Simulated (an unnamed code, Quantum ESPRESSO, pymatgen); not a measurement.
# Ba2CaMoO6: is the PBEsol cell converged?, part 2 of 2

The experiment: a structure determination of Ba2CaMoO6 (doi:10.1016/j.jssc.2011.11.007, 2012; from the Crystallography Open Database) gives coordinates of symmetry Fm-3m and, in the standard setting, a = 8.3801 Å; the temperature isn't stated. No second independent entry passed a screen for date, conditions and known doubts. An edge of 8.37823 Å at 300 K is reported in arxiv:2011.00103. The calculations give a static lattice, without the thermal and zero-point expansion that the measured cell holds, so a cell somewhat smaller than measured can be the better one. Before PBEsol is judged against this, how far do numerical settings and the program move its result?

Plane-wave DFT relaxations.

So far. Step 5 (PBEsol, cutoff 600 eV): PBEsol, cutoff 600 eV: volume error -1.6 %, against -1.6 % for PBEsol; the edges move by 0.01 % at most.

### 6. PBEsol, k-mesh 8×8×8

Level of this step: DFT, PBEsol, plane waves, PAW files of the set soft_1, scalar-relativistic, no spin, cell and ions relaxed at zero pressure, no thermal or zero-point expansion; PAW set soft_1 (unnamed code).

This run takes the base input with another k-mesh, to see whether the cell has converged in Brillouin-zone sampling.

Contents of input.yaml:

```yaml
crystal:
  lattice:
    - [0.0, 4.1900565, 4.1900565]
    - [4.1900565, 0.0, 4.1900565]
    - [4.1900565, 4.1900565, 0.0]
  atoms:
    - { symbol: Ba, position: [0.25, 0.25, 0.25] }
    - { symbol: Ba, position: [0.75, 0.75, 0.75] }
    - { symbol: Ca, position: [0.0, 0.0, 0.0] }
    - { symbol: Mo, position: [0.5, 0.5, 0.5] }
    - { symbol: O, position: [0.72814, 0.27186, 0.27186] }
    - { symbol: O, position: [0.27186, 0.72814, 0.27186] }
    - { symbol: O, position: [0.27186, 0.72814, 0.72814] }
    - { symbol: O, position: [0.72814, 0.27186, 0.72814] }
    - { symbol: O, position: [0.27186, 0.27186, 0.72814] }
    - { symbol: O, position: [0.72814, 0.72814, 0.27186] }
kpoints:
  mp_grid: { grid: [8, 8, 8] }
scf:
  occupations: { method: fermi_dirac, width: 0.05 }
hamiltonian:
  xc: pbesol
  pseudopotentials: { kind: paw, paw: { folder: soft_1 }, xc_functional: pbe }
relax:
  f_tol: 0.01
  max_steps: 60
  cell: { stress_tol: 0.02 }
output:
  forces: true
  stress: true
```

The run is started by

```sh
> dft run input.yaml --threads 4 --pin off --max-ram 16384MiB --backend cpu --events-out ev --progress --plain --runs-dir out
```

Numbers of over 12 decimals in the logs are rounded to 6 here.

What it wrote:

```text
[...]
Crystal: 10 atoms, lattice volume = 147.126 Å³
Basis set: ecut = 420 eV, 2891 PW (Γ), exchange–correlation on 80×80×80 points (8 copies of the dense FFT grid, shifted against one another)
Bands: 50, of which v1, the nominal top of the filled ones, is band 40 counted from 1 (39 counted from 0)
Symmetry: 48 space group operations
[...]
k-points: 29 of 512
[...]
- { symbol: Ca, position: [0, -1.7563062086979993e-19, 0] }
    - { symbol: Mo, position: [0.500000, 0.500000, 0.500000] }
    - { symbol: O, position: [0.729809, 0.270191, 0.270191] }
    - { symbol: O, position: [0.270191, 0.729809, 0.270191] }
    - { symbol: O, position: [0.270191, 0.729809, 0.729809] }
    - { symbol: O, position: [0.729809, 0.270191, 0.729809] }
    - { symbol: O, position: [0.270191, 0.270191, 0.729809] }
    - { symbol: O, position: [0.729809, 0.729809, 0.270191] }
[key lines of the parts left out:]
SCF converged after 8 iterations
Free energy (F): -21794.310678 eV
Fermi energy:    10.309695 eV
P = ⅓ Tr σ = -0.0015 GPa (-0.015 kbar)
```

It took 28 s on 4 threads of Arm Neoverse V1, shared host; peak memory 0.65 GiB.

Conventional cell: a = 8.3360 Å (-0.53 %); volume 14.481 Å³ an atom.

PBEsol, k-mesh 8×8×8: volume error -1.6 %, against -1.6 % for PBEsol; the edges move by 0.00 % at most.

### 7. PBEsol (QE, GBRV)

PBEsol is run once more in Quantum ESPRESSO, as an independent check.

Contents of pw.in:

```
&control
  calculation = 'vc-relax'
  pseudo_dir = './'
  outdir = './tmp'
  disk_io = 'none'
  tstress = .true.
  tprnfor = .true.
  forc_conv_thr = 3.89e-04
  etot_conv_thr = 1.0e-4
  nstep = 60
/
&system
  ibrav = 0
  nat = 10
  ntyp = 4
  ecutwfc = 40
  ecutrho = 240
  occupations = 'smearing'
  smearing = 'fd'
  degauss = 0.00367
/
&electrons
  conv_thr = 5.0e-08
  mixing_beta = 0.4
  electron_maxstep = 120
/
&ions
/
&cell
  press_conv_thr = 0.15
/
ATOMIC_SPECIES
  Ba 137.327 ba_pbesol_v1.uspp.F.UPF
  Ca 40.078 ca_pbesol_v1.uspp.F.UPF
  Mo 95.950 mo_pbesol_v1.uspp.F.UPF
  O 15.999 o_pbesol_v1.2.uspp.F.UPF
CELL_PARAMETERS angstrom
  0.00000000 4.19005650 4.19005650
  4.19005650 0.00000000 4.19005650
  4.19005650 4.19005650 0.00000000
ATOMIC_POSITIONS crystal
  Ba 0.25000000 0.25000000 0.25000000
  Ba 0.75000000 0.75000000 0.75000000
  Ca 0.00000000 0.00000000 0.00000000
  Mo 0.50000000 0.50000000 0.50000000
  O 0.72814000 0.27186000 0.27186000
  O 0.27186000 0.72814000 0.27186000
  O 0.27186000 0.72814000 0.72814000
  O 0.72814000 0.27186000 0.72814000
  O 0.27186000 0.27186000 0.72814000
  O 0.72814000 0.72814000 0.27186000
K_POINTS automatic
  6 6 6 0 0 0
```

The run is started by

```sh
> OMP_NUM_THREADS=1 mpirun -n 4 pw.x -nk 4 -in pw.in > pw.x.log
```

What it wrote:

```text
Program PWSCF v.7.5 starts

     This program is part of the open-source Quantum ESPRESSO suite
     for quantum simulation of materials; please cite
         "P. Giannozzi et al., J. Phys.:Condens. Matter 21 395502 (2009);
         "P. Giannozzi et al., J. Phys.:Condens. Matter 29 465901 (2017);
         "P. Giannozzi et al., J. Chem. Phys. 152 154105 (2020);
          URL
     in publications or presentations arising from this work. More details at

[...]
0.00000000  -0.00000152  -0.00000000            0.00       -0.22       -0.00
  -0.00000000   0.00000000  -0.00000152           -0.00        0.00       -0.22

     Message from routine punch:
     Nothing written, as per user request (disk_io='none')

     [... timings left out ...]
=------------------------------------------------------------------------------=
   JOB DONE.
=------------------------------------------------------------------------------=
[key lines of the parts left out:]
!    total energy              =    -549.05368014 Ry
the Fermi energy is    10.3953 ev
convergence has been achieved in  12 iterations
```

Hardware: 4 MPI ranks.

Conventional cell: a = 8.3481 Å (-0.38 %); volume 14.545 Å³ an atom.

PBEsol (QE, GBRV): volume error -1.1 %, against -1.6 % for PBEsol; the edges move by 0.15 % at most.

### 8. All runs together

| run | Δa (%) | ΔV (%) | largest atom shift from the start (Å) | wall time |
| --- | --- | --- | --- | --- |
| PBEsol | -0.53 | -1.6 | 0.014 | 21 s |
| PBEsol, k-mesh 4×4×4 | -0.53 | -1.6 | 0.014 | 10 s |
| PBEsol, cutoff 300 eV | -0.71 | -2.1 | 0.012 | 21 s |
| PBEsol, cutoff 600 eV | -0.53 | -1.6 | 0.014 | 19 s |
| PBEsol, k-mesh 8×8×8 | -0.53 | -1.6 | 0.014 | 28 s |
| PBEsol (QE, GBRV) | -0.38 | -1.1 | 0.013 | – |

Shifts are changes of fractional coordinates times the final cell. The unnamed code times are on 4 threads of Arm Neoverse V1, shared host.

### 9. Results

| Quantity | Value |
| --- | --- |
| measured volume | 14.713 Å³ an atom |
| PBEsol, base settings | 14.481 Å³ an atom (-1.6 %) |
| range over the runs of the table | -2.1 to -1.1 % |

**Reading.** Among the runs of the table, settings and programs move the PBEsol volume by 0.5 points at most (PBEsol, cutoff 300 eV) and single edges by 0.18 %, against a volume error of -1.6 % in the base run. A denser mesh and a higher cutoff move no edge by more than 0.01 %. Across programs and their potentials the volume differs by +0.4 points (PBEsol (QE, GBRV)); their own cutoffs and meshes weren't tested, so this compares set-ups and not programs. Thermal and zero-point motion add to the measured volume, from a few tenths of a percent in stiff or open networks to a few percent in soft salts, soft metals and crystals of the lightest elements. A static lattice lacks it, so the fair target lies below the measured volume, by an amount that wasn't calculated. The series held 16 more runs that this account leaves out, of which 6 used unsound settings on purpose. Their results may lie outside the ranges given here.

[Logs are printed without paths, hosts, clocks, repeated set-up lines and the standing remarks that a program may print on its own settings, such as how far it seeks lower states.]

[Hosts, paths, dates, database ids (printed as entryN), source tags and the programs' standing remarks are cut or masked in the printed files.]

[Quantum ESPRESSO's closing line is left out.]
